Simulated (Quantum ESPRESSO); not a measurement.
# SiC (Moissanite 3C): converging a phonon run, part 2 of 4

Wanted: convergence of the phonon frequencies of SiC (Moissanite 3C).

Quantum ESPRESSO 7.5; DFT LDA, scalar-relativistic, plane waves, PseudoDojo norm-conserving pseudopotentials.

So far. Step 2 (A first look): A gap of 1.3 eV opens on this mesh, so the crystal is taken as an insulator; the start stands at -4.9 GPa. Step 4 (Self-consistent run for the response): The cell stands at 0.0060 GPa, close enough for phonons. The relaxed cell has a = 4.326 Å (conventional setting).

### 5. Zone-centre response

At q = 0 one unit cell holds all displacements; symmetry groups them into irreducible representations that are solved one by one. The response to a field gives ε∞ and the Born charges, which polar modes need.

File ph.in:

```
phonons
&inputph
   prefix = 'x'
   outdir = './tmp'
   fildyn = 'g.dyn'
   tr2_ph = 1.0d-18
   epsil = .true.
/
0.000000000000 0.000000000000 0.000000000000
```

On the command line:

```
$ OMP_NUM_THREADS=1 mpirun -n 4 ph.x -nk 4 -in ph.in > ph.out
```

Log:

```text
[banners, grids, parts of the stress and lines that vanish by symmetry left out]
[banner, memory and clock lines left out]
Program PHONON v.7.5

     ./tmp/x.save/

     IMPORTANT: XC functional enforced from input :
     Exchange-correlation= PW
                           (   1   4   0   0   0   0   0)
     Any further DFT definition will be discarded
     Please, verify this is what you really want

     G-vector sticks info

     Reading collected, re-writing distributed wavefunctions in ./tmp/

     Number and degeneracy of irreps per q-point
       N         xq(1)         xq(2)         xq(3)   N irreps
       1   0.000000000   0.000000000   0.000000000       2
        3   3

     Calculation of q =    0.0000000   0.0000000   0.0000000

     phonons

     bravais-lattice index     =            0
     lattice parameter (alat)  =       5.7799  a.u.
     unit-cell volume          =     136.5386 (a.u.)^3
     number of atoms/cell      =            2
     number of atomic types    =            2
     kinetic-energy cut-off    =      90.0000  Ry
     charge density cut-off    =     360.0000  Ry
     convergence threshold     =      1.0E-18
     beta                      =       0.7000
     number of iterations used =            4
     Exchange-correlation= PW
                           (   1   4   0   0   0   0   0)

     celldm(1)=    5.77994  celldm(2)=    0.00000  celldm(3)=    0.00000
     celldm(4)=    0.00000  celldm(5)=    0.00000  celldm(6)=    0.00000

     crystal axes: (cart. coord. in units of alat)
               a(1) = ( -0.7071  0.0000  0.7071 )
               a(2) = (  0.0000  0.7071  0.7071 )
               a(3) = ( -0.7071  0.7071  0.0000 )

     reciprocal axes: (cart. coord. in units 2 pi/alat)
               b(1) = ( -0.7071 -0.7071  0.7071 )
               b(2) = (  0.7071  0.7071  0.7071 )
               b(3) = ( -0.7071  0.7071 -0.7071 )

     Atoms inside the unit cell:

     Cartesian axes

     site n.  atom      mass           positions (alat units)
        1  Si     28.0850   tau(    1) = (    0.00000    0.00000    0.00000  )
        2  C      12.0110   tau(    2) = (   -0.35355    0.35355    0.35355  )

     Computing dynamical matrix for
                    q = (   0.0000000   0.0000000   0.0000000 )

     25 Sym.Ops. (with q -> -q+G )

     G cutoff =  304.6420  (  15665 G-vectors)     FFT grid: ( 36, 36, 36)
     number of k points=    72
                       cart. coord. in units 2pi/alat
        k(    1) = (   0.0000000   0.0000000   0.0000000), wk =   0.0011574
        k(    2) = (  -0.0589256   0.0589256  -0.0589256), wk =   0.0092593
        k(    3) = (  -0.1178511   0.1178511  -0.1178511), wk =   0.0092593
        [... further k-points left out ...]

     PseudoPot. # 1 for Si read from file:
     ./pseudo/Si.upf
     Pseudo is Norm-conserving + core correction, Zval =  4.0
     Using radial grid of 1510 points,  6 beta functions with:
                l(1) =   0
                l(2) =   0
                l(3) =   1
                l(4) =   1
                l(5) =   2
                l(6) =   2

     PseudoPot. # 2 for C  read from file:
     ./pseudo/C.upf
     Pseudo is Norm-conserving + core correction, Zval =  4.0
     Using radial grid of 1234 points,  4 beta functions with:
                l(1) =   0
                l(2) =   0
                l(3) =   1
                l(4) =   1

     Mode symmetry, T_d (-43m)  point group:

     Electric field:
     Dielectric constant
     Born effective charges as d Force / d E

     Atomic displacements:
     There are    2 irreducible representations

     Representation     1      3 modes -  To be done

     Representation     2      3 modes -  To be done

     Alpha used in Ewald sum =   2.8000

     Electric Fields Calculation

      iter #   1   av.it.:   6.8
      thresh= 1.000E-02 alpha_mix =  0.700 |ddv_scf|^2 =  7.689E-08

      iter #   2   av.it.:  11.5
      thresh= 2.773E-05 alpha_mix =  0.700 |ddv_scf|^2 =  7.599E-10

      iter #   3   av.it.:  11.8
      thresh= 2.757E-06 alpha_mix =  0.700 |ddv_scf|^2 =  4.045E-11

      iter #   4   av.it.:  11.9
      thresh= 6.360E-07 alpha_mix =  0.700 |ddv_scf|^2 =  2.774E-13

      iter #   5   av.it.:  11.2
      thresh= 5.267E-08 alpha_mix =  0.700 |ddv_scf|^2 =  3.791E-15

      iter #   6   av.it.:  11.1
      thresh= 6.157E-09 alpha_mix =  0.700 |ddv_scf|^2 =  5.979E-17

      iter #   7   av.it.:  11.7
      thresh= 7.732E-10 alpha_mix =  0.700 |ddv_scf|^2 =  1.743E-20

     End of electric fields calculation

          Dielectric constant in cartesian axis

          (       6.878850855      -0.000000000      -0.000000000 )
          (       0.000000000       6.878850855       0.000000000 )
          (      -0.000000000      -0.000000000       6.878850855 )

          Effective charges (d Force / dE) in cartesian axis without acoustic sum rule applied (asr)

           atom    1  Si    Mean Z*:        2.72195
      Ex  (        2.72195        0.00000        0.00000 )
      Ey  (        0.00000        2.72195       -0.00000 )
      Ez  (        0.00000       -0.00000        2.72195 )
           atom    2  C     Mean Z*:       -2.72347
      Ex  (       -2.72347        0.00000       -0.00000 )
      Ey  (        0.00000       -2.72347       -0.00000 )
      Ez  (       -0.00000       -0.00000       -2.72347 )

          Effective charges Sum: Mean:       -0.00151
             -0.00151        0.00000       -0.00000
              0.00000       -0.00151       -0.00000
             -0.00000       -0.00000       -0.00151

          Effective charges (d Force / dE) in cartesian axis with asr applied:
           atom    1  Si    Mean Z*:        2.72271
      E*x (        2.72271       -0.00000        0.00000 )
      E*y (       -0.00000        2.72271        0.00000 )
      E*z (        0.00000        0.00000        2.72271 )
           atom    2  C     Mean Z*:       -2.72271
      E*x (       -2.72271        0.00000       -0.00000 )
      E*y (        0.00000       -2.72271       -0.00000 )
      E*z (       -0.00000       -0.00000       -2.72271 )

     Representation #   1 modes #   1   2   3

     Self-consistent Calculation

      iter #   1   av.it.:   7.3
      thresh= 1.000E-02 alpha_mix =  0.700 |ddv_scf|^2 =  2.144E-07

      iter #   2   av.it.:  11.8
      thresh= 4.631E-05 alpha_mix =  0.700 |ddv_scf|^2 =  2.194E-09

      iter #   3   av.it.:  12.0
      thresh= 4.684E-06 alpha_mix =  0.700 |ddv_scf|^2 =  4.774E-11

      iter #   4   av.it.:  12.1
      thresh= 6.909E-07 alpha_mix =  0.700 |ddv_scf|^2 =  2.469E-13

      iter #   5   av.it.:  11.6
      thresh= 4.969E-08 alpha_mix =  0.700 |ddv_scf|^2 =  5.016E-15

      iter #   6   av.it.:  11.8
      thresh= 7.083E-09 alpha_mix =  0.700 |ddv_scf|^2 =  2.769E-17

      iter #   7   av.it.:  11.7
      thresh= 5.262E-10 alpha_mix =  0.700 |ddv_scf|^2 =  1.653E-19

     End of self-consistent calculation

     Convergence has been achieved

     Representation #   2 modes #   4   5   6

     Self-consistent Calculation

      iter #   1   av.it.:   5.9
      thresh= 1.000E-02 alpha_mix =  0.700 |ddv_scf|^2 =  6.230E-09

      iter #   2   av.it.:  11.8
      thresh= 7.893E-06 alpha_mix =  0.700 |ddv_scf|^2 =  2.873E-10

      iter #   3   av.it.:  11.7
      thresh= 1.695E-06 alpha_mix =  0.700 |ddv_scf|^2 =  1.031E-11

      iter #   4   av.it.:  11.9
      thresh= 3.212E-07 alpha_mix =  0.700 |ddv_scf|^2 =  6.694E-14

      iter #   5   av.it.:  12.0
      thresh= 2.587E-08 alpha_mix =  0.700 |ddv_scf|^2 =  1.741E-15

      iter #   6   av.it.:  12.2
      thresh= 4.172E-09 alpha_mix =  0.700 |ddv_scf|^2 =  5.129E-18

      iter #   7   av.it.:  11.8
      thresh= 2.265E-10 alpha_mix =  0.700 |ddv_scf|^2 =  1.599E-19

     End of self-consistent calculation

     Convergence has been achieved

     Number of q in the star =    1
     List of q in the star:
          1   0.000000000   0.000000000   0.000000000

          Dielectric constant in cartesian axis

          (       6.878850855      -0.000000000      -0.000000000 )
          (       0.000000000       6.878850855       0.000000000 )
          (      -0.000000000      -0.000000000       6.878850855 )

          Effective charges (d Force / dE) in cartesian axis without acoustic sum rule applied (asr)

           atom    1  Si    Mean Z*:        2.72195
      Ex  (        2.72195        0.00000        0.00000 )
      Ey  (        0.00000        2.72195       -0.00000 )
      Ez  (        0.00000       -0.00000        2.72195 )
           atom    2  C     Mean Z*:       -2.72347
      Ex  (       -2.72347        0.00000       -0.00000 )
      Ey  (        0.00000       -2.72347       -0.00000 )
      Ez  (       -0.00000       -0.00000       -2.72347 )

          Effective charges Sum: Mean:       -0.00151
             -0.00151        0.00000       -0.00000
              0.00000       -0.00151       -0.00000
             -0.00000       -0.00000       -0.00151

          Effective charges (d Force / dE) in cartesian axis with asr applied:
           atom    1  Si    Mean Z*:        2.72271
      E*x (        2.72271       -0.00000        0.00000 )
      E*y (       -0.00000        2.72271        0.00000 )
      E*z (        0.00000        0.00000        2.72271 )
           atom    2  C     Mean Z*:       -2.72271
      E*x (       -2.72271        0.00000       -0.00000 )
      E*y (        0.00000       -2.72271       -0.00000 )
      E*z (       -0.00000       -0.00000       -2.72271 )

     Diagonalizing the dynamical matrix

     q = (    0.000000000   0.000000000   0.000000000 )

 **************************************************************************
     freq (    1) =      -0.028412 [THz] =      -0.947737 [cm-1]
     freq (    2) =      -0.028412 [THz] =      -0.947737 [cm-1]
     freq (    3) =      -0.028412 [THz] =      -0.947737 [cm-1]
     freq (    4) =      23.926420 [THz] =     798.099477 [cm-1]
     freq (    5) =      23.926420 [THz] =     798.099477 [cm-1]
     freq (    6) =      23.926420 [THz] =     798.099477 [cm-1]
 **************************************************************************

     Mode symmetry, T_d (-43m)  point group:

     freq (   1-   3) =         -0.9  [cm-1]   --> T_2  G_15 P_4   I+R
     freq (   4-   6) =        798.1  [cm-1]   --> T_2  G_15 P_4   I+R
```

The job ended after 57 s (4 MPI ranks of Arm Neoverse V2, shared host).

This step gave:

```
miss of the charge sum rule                                       : 0.001520 e
largest acoustic frequency at the zone centre before the sum rule : -0.95 cm⁻¹
highest optical zone-centre mode (no LO-TO term)                  : 798.1 cm⁻¹
lowest optical zone-centre mode                                   : 798.1 cm⁻¹
mean high-frequency dielectric constant                           : 6.879
largest Born charge in size (third of the trace)                  : 2.724 e
```

Born charge (rows field, columns displacement), before the sum rule (e), principal values of the symmetric part by kind of site:

```
atom  atoms with these values    low  middle   high   mean
 Si1                        1   2.72    2.72   2.72   2.72
  C2                        1  -2.72   -2.72  -2.72  -2.72
```

In full for C2:

```
-2.72  0.00  0.00
 0.00 -2.72  0.00
 0.00  0.00 -2.72
```

High-frequency dielectric tensor:

```
6.88 0.00 0.00
0.00 6.88 0.00
0.00 0.00 6.88
```

The acoustic modes at Γ come out as far as 0.9 cm⁻¹ from zero, where they should vanish, a small numerical error; the Born charges miss their sum rule by 0.0015 e, which is good.

### 6. Modes with the sum rule

A rigid shift of the crystal must cost nothing, but grids and finite bases break this; the acoustic sum rule is imposed before the matrix is diagonalised again. With Born charges the intensities follow, and the static dielectric tensor.

File dynmat.in:

```
&input
   fildyn = 'g.dyn'
   asr = 'simple'
   fileig = 'dynmat.eig'
   lperm = .true.
/
```

On the command line:

```
$ dynmat.x -in dynmat.in > dynmat.out
```

Log:

```text
[banner, memory and clock lines left out]
Program DYNMAT v.7.5

     Reading Dynamical Matrix from file g.dyn
     ...Force constants read
     ...epsilon and Z* read
     A direction for q was not specified:TO-LO splitting will be absent

     Polarizability (A^3 units)
     multiply by 0.337882 for Clausius-Mossotti correction
         9.465455    0.000000   -0.000000
        -0.000000    9.465455   -0.000000
        -0.000000    0.000000    9.465455

     IR activities are in (D/A)^2/amu units

# mode   [cm-1]    [THz]      IR
    1      0.00    0.0000    0.0000
    2      0.00    0.0000    0.0000
    3      0.00    0.0000    0.0000
    4    798.10   23.9265   20.3291
    5    798.10   23.9265   20.3291
    6    798.10   23.9265   20.3291

Electronic dielectric permittivity tensor (relative, adimensional)
         6.878851    0.000000   -0.000000
        -0.000000    6.878851   -0.000000
        -0.000000    0.000000    6.878851

 ... with zone-center polar mode contributions
        10.243174    0.000000    0.000000
         0.000000   10.243174    0.000000
         0.000000    0.000000   10.243174
```

Wall time 0.47 s (1 thread).

This step gave:

```
mean static dielectric constant : 10.24
```

Unit eigenvectors of the mass-weighted matrix after the sum rule; no LO-TO term. The modes at Γ (shares of kinetic energy by element, %):

```
mode  frequency (cm⁻¹)  symmetry  Si %  C %
   1               0.0  acoustic    70   30
   2               0.0  acoustic    70   30
   3               0.0  acoustic    70   30
   4             798.1        T2    30   70
   5             798.1        T2    30   70
   6             798.1        T2    30   70
```

Displacements in mode 6 (798.1 cm⁻¹), the largest set to 1:
```
Si1 -0.43  0.00  0.00
C2   1.00  0.00  0.00
```

Degenerate modes summed, no LO-TO term. Infrared lines, with heights relative to the strongest:

```
position (cm⁻¹)  lines merged  label  IR intensity, relative
            798             3     T2                     100
```

Static dielectric tensor (ions relaxed, fixed cell):

```
10.24  0.00  0.00
 0.00 10.24  0.00
 0.00  0.00 10.24
```

The rule moves no optical mode by more than 0.1 cm⁻¹.

### 7. Modes along a direction of q (1 0 0)

A longitudinal polar mode sets up a macroscopic field that stiffens it; the term hangs on the direction from which q goes to zero.

File dynmat.in:

```
&input
   fildyn = 'g.dyn'
   asr = 'simple'
   fileig = 'dynmat.eig'
   q(1) = 1.0
   q(2) = 0.0
   q(3) = 0.0
/
```

On the command line:

```
$ dynmat.x -in dynmat.in > dynmat.out
```

Log:

```text
[banner, memory and clock lines left out]
Program DYNMAT v.7.5

     Reading Dynamical Matrix from file g.dyn
     ...Force constants read
     ...epsilon and Z* read

     Polarizability (A^3 units)
     multiply by 0.337882 for Clausius-Mossotti correction
         9.465455    0.000000   -0.000000
        -0.000000    9.465455   -0.000000
        -0.000000    0.000000    9.465455

     IR activities are in (D/A)^2/amu units

# mode   [cm-1]    [THz]      IR
    1     -0.00   -0.0000    0.0000
    2      0.00    0.0000    0.0000
    3      0.00    0.0000    0.0000
    4    798.10   23.9265   20.3291
    5    798.10   23.9265   20.3291
    6    973.91   29.1970   20.3291
```

Elapsed: 0.47 s, on 1 thread.

Read from the output:

```
highest mode moved by the LO-TO term : 973.9 cm⁻¹
```

Zone-centre frequencies as printed; negative means imaginary. Modes:

```
mode  frequency (cm⁻¹)
   1                 0
   2                 0
   3                 0
   4             798.1
   5             798.1
   6             973.9
```

The field moves one mode, from 798 to 974 cm⁻¹; the others stay.

### 8. Self-consistent run for the response, k mesh 4×4×4

The response is a sum over the zone, so the k mesh is scanned at a fixed cell.

File scf.in:

```
&control
   calculation = 'scf'
   prefix = 'x'
   outdir = './tmp'
   pseudo_dir = './pseudo'
   tprnfor = .true.
   tstress = .true.
/
&system
   ibrav = 0
   nat = 2
   ntyp = 2
   ecutwfc = 90.0
   occupations = 'fixed'
   nbnd = 6
/
&electrons
   conv_thr = 1.0d-12
   mixing_beta = 0.7
   electron_maxstep = 100
/
ATOMIC_SPECIES
 Si     28.0850  Si.upf
 C      12.0110  C.upf
CELL_PARAMETERS angstrom
    -2.162766515    0.000000000    2.162766515
     0.000000000    2.162766515    2.162766515
    -2.162766515    2.162766515    0.000000000
ATOMIC_POSITIONS crystal
 Si     0.000000000   0.000000000   0.000000000
 C      0.250000000   0.250000000   0.250000000
K_POINTS automatic
 4 4 4 0 0 0
```

On the command line:

```
$ OMP_NUM_THREADS=1 mpirun -n 4 pw.x -nk 4 -in scf.in > scf.out
```

Log:

```text
[banners, grids, parts of the stress and lines that vanish by symmetry left out]
[banner, memory and clock lines left out]
Program PWSCF v.7.5

[...]
kinetic-energy cutoff     =      90.0000  Ry
     charge density cutoff     =     360.0000  Ry
     scf convergence threshold =      1.0E-12
[...]
Exchange-correlation= SLA  PW   NOGX NOGC
                           (   1   4   0   0   0   0   0)
[...]
24 Sym. Ops. (no inversion) found
[...]
number of k points=     8
[...]
End of self-consistent calculation
[...]
highest occupied, lowest unoccupied level (ev):     9.5937   10.8486
!    total energy              =     -20.62439484 Ry
[...]
convergence has been achieved in  16 iterations
[...]
atom    1 type  1   force =     0.00000000   -0.00000000   -0.00000000
     atom    2 type  2   force =    -0.00000000    0.00000000    0.00000000
     Total force =     0.000000     Total SCF correction =     0.000000
[...]
total   stress  (Ry/bohr**3)                   (kbar)     P=        4.14
[...]
XML data file, charge density, pseudopotentials, collected wavefunctions
```

The job ended after 1.6 s (4 MPI ranks; 6.2 s of CPU time).

### 9. Linear response at Γ, k mesh 4×4×4

It starts from a fresh copy of the ground state of step 8.

ph.in: that of step 5 with these lines changed.

```diff
@@ -4,3 +4,3 @@
    outdir = './tmp'
-   fildyn = 'g.dyn'
+   fildyn = 's.dyn'
    tr2_ph = 1.0d-18
```

On the command line:

```
$ OMP_NUM_THREADS=1 mpirun -n 4 ph.x -nk 4 -in ph.in > ph.out
```

Log:

```text
[banners, grids, parts of the stress and lines that vanish by symmetry left out]
[banner, memory and clock lines left out]
Program PHONON v.7.5

[...]
Exchange-correlation= PW
                           (   1   4   0   0   0   0   0)
[...]
kinetic-energy cut-off    =      90.0000  Ry
     charge density cut-off    =     360.0000  Ry
     convergence threshold     =      1.0E-18
[...]
Exchange-correlation= PW
                           (   1   4   0   0   0   0   0)
[...]
q = (   0.0000000   0.0000000   0.0000000 )
     25 Sym.Ops. (with q -> -q+G )
     G cutoff =  304.6420  (  15665 G-vectors)     FFT grid: ( 36, 36, 36)
     number of k points=     8
[...]
Mode symmetry, T_d (-43m)  point group:
[...]
Dielectric constant
[...]
End of electric fields calculation
          Dielectric constant in cartesian axis
          (       9.313470631       0.000000000       0.000000000 )
[...]
Ey  (       -0.00000        2.46511        0.00000 )
      Ez  (        0.00000        0.00000        2.46511 )
           atom    2  C     Mean Z*:       -3.46212
      Ex  (       -3.46212       -0.00000       -0.00000 )
      Ey  (       -0.00000       -3.46212       -0.00000 )
      Ez  (       -0.00000       -0.00000       -3.46212 )
          Effective charges Sum: Mean:       -0.99701
[...]
Effective charges (d Force / dE) in cartesian axis with asr applied:
           atom    1  Si    Mean Z*:        2.96362
[...]
atom    2  C     Mean Z*:       -2.96362
[...]
q = (    0.000000000   0.000000000   0.000000000 )
[...]
freq (    1) =       0.015399 [THz] =       0.513649 [cm-1]
     freq (    2) =       0.015399 [THz] =       0.513649 [cm-1]
     freq (    3) =       0.015399 [THz] =       0.513649 [cm-1]
     freq (    4) =      24.006239 [THz] =     800.761942 [cm-1]
     freq (    5) =      24.006239 [THz] =     800.761942 [cm-1]
     freq (    6) =      24.006239 [THz] =     800.761942 [cm-1]
[...]
Mode symmetry, T_d (-43m)  point group:
     freq (   1-   3) =          0.5  [cm-1]   --> T_2  G_15 P_4   I+R
     freq (   4-   6) =        800.8  [cm-1]   --> T_2  G_15 P_4   I+R
```

It took 8.3 s on 4 MPI ranks; 33 s of CPU time.

### 10. Ground state, k mesh 6×6×6

scf.in: that of step 8 with these lines changed.

```diff
@@ -32,2 +32,2 @@
 K_POINTS automatic
- 4 4 4 0 0 0
+ 6 6 6 0 0 0
```

On the command line:

```
$ OMP_NUM_THREADS=1 mpirun -n 4 pw.x -nk 4 -in scf.in > scf.out
```

Log:

```text
[banners, grids, parts of the stress and lines that vanish by symmetry left out]
[banner, memory and clock lines left out]
Program PWSCF v.7.5

[...]
kinetic-energy cutoff     =      90.0000  Ry
     charge density cutoff     =     360.0000  Ry
     scf convergence threshold =      1.0E-12
[...]
Exchange-correlation= SLA  PW   NOGX NOGC
                           (   1   4   0   0   0   0   0)
[...]
24 Sym. Ops. (no inversion) found
[...]
number of k points=    16
[...]
End of self-consistent calculation
[...]
highest occupied, lowest unoccupied level (ev):     9.5428   10.8461
!    total energy              =     -20.63302422 Ry
[...]
convergence has been achieved in  17 iterations
[...]
atom    1 type  1   force =     0.00000000    0.00000000    0.00000000
     atom    2 type  2   force =     0.00000000    0.00000000    0.00000000
     Total force =     0.000000     Total SCF correction =     0.000000
[...]
total   stress  (Ry/bohr**3)                   (kbar)     P=        0.50
[...]
XML data file, charge density, pseudopotentials, collected wavefunctions
```

It took 2.5 s on 4 MPI ranks.

[end of part 2 of 4]

[Host names and launcher messages were left out of these logs when they were recorded.]

[Logs are printed without paths, hosts, clocks, repeated set-up lines and the standing remarks that a program may print on its own settings, such as how far it seeks lower states.]

[Hosts, paths, dates, database ids (printed as entryN), source tags and the programs' standing remarks are cut or masked in the printed files.]
